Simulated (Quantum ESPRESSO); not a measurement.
Consider CaF2 (Fluorite, Fm-3m).

```xyz
3
Lattice="0.0000 2.7310 2.7310 2.7310 0.0000 2.7310 2.7310 2.7310 0.0000" Properties=species:S:1:pos:R:3 pbc="T T T"
Ca    0.0000    0.0000    0.0000
F     4.0965    4.0965    4.0965
F     1.3655    1.3655    1.3655
```

Absorber: atom 2, with 4 Ca at 2.37 Å (tetrahedral, site symmetry -43m). Method: Quantum ESPRESSO XSpectra, PBE, full core hole (charged cell), 12-atom cell with 5.5 Å between holes, 4×4×4 k points, dipole transitions, Lorentzian half width 0.3 eV up to 4 eV, rising linearly to 2.5 eV at 25 eV (counted from xe0, 3.2 eV below the zero used here).

Where do the maxima of the F K edge fall?

Main maxima up to 24 eV above the zero (height): 1.4 eV (2.09), 3.4 eV (1.96) and 7.4 eV (1.24). A K edge sees empty p states on the absorber. The total-energy difference plus the lowest empty eigenvalue puts the zero at 696.02 eV. One term is added: -9.97 eV, since the hole is spin-paired here and a spin-polarised one costs that much less in the free atom (computed apart). The photon energy is then 686.05 eV. The functional and the charged cell's background leave an error of a few eV in such absolute values.

The F K spectrum (energy from the lowest empty level; intensity scaled to a mean of 1 over the first 20 eV; the points at xe0, where the cut of filled states can leave a spike, are interpolated):

```
E (eV)  intensity
  -2.0       0.05
  -1.0       0.08
   0.0       0.18
   1.0       1.13
   2.0       1.35
   3.0       1.71
   4.0       1.38
   5.0       0.80
   6.0       0.81
   7.0       1.15
   8.0       1.18
   9.0       1.07
  10.0       1.08
  11.0       0.99
  12.0       0.88
  13.0       0.84
  14.0       0.82
  15.0       0.82
  16.0       0.82
  17.0       0.84
  18.0       0.83
  19.0       0.76
  20.0       0.69
  21.0       0.64
  22.0       0.62
  23.0       0.63
  24.0       0.68
  25.0       0.76
  26.0       0.84
  27.0       0.91
  28.0       0.94
  29.0       0.94
  30.0       0.90
  31.0       0.85
  32.0       0.80
```

The holes are only 5.5 Å apart, so the shape is probably not converged with cell size; no larger cell was run here. The structure is a published determination, not relaxed.

Measured cost of the runs behind these results (PBE, CaF2, cutoff 57 Ry), on shared hosts:

| program | run | atoms | k-mesh | core hole | hardware | wall time |
| --- | --- | --- | --- | --- | --- | --- |
| Quantum ESPRESSO's pw.x | SCF | 3 | 8×8×8 | – | 4 MPI ranks of Arm Neoverse V1 | 10 s |
| Quantum ESPRESSO's pw.x | SCF | 12 | 4×4×4 | FCH | 4 MPI ranks of Arm Neoverse V1 | 50 s |
| Quantum ESPRESSO's xspectra.x | a stored spectrum broadened anew | 12 | 4×4×4 | FCH | 1 thread of Arm Neoverse V1 | 1.2 s |

Each time is that of one step. Some steps read the files of earlier runs, which need not all be listed here.

[Banner, clock and machine lines of the logs are left out without a mark of their own.]

[Logs are printed without paths, hosts, clocks, repeated set-up lines and the standing remarks that a program may print on its own settings, such as how far it seeks lower states.]

[Hosts, paths, dates, database ids (printed as entryN), source tags and the programs' standing remarks are cut or masked in the printed files.]

[Lists of maxima count a maximum above −3 eV only where it reaches 4 % of the highest in the window and stands out from its surroundings by 2 % of it (1.5 % where it reaches 55 %); shoulders and weaker maxima are passed over, and of the rest the first, up to two pre-edge ones and the few strongest are named.]

[This study's Quantum ESPRESSO runs used version 7.5.]
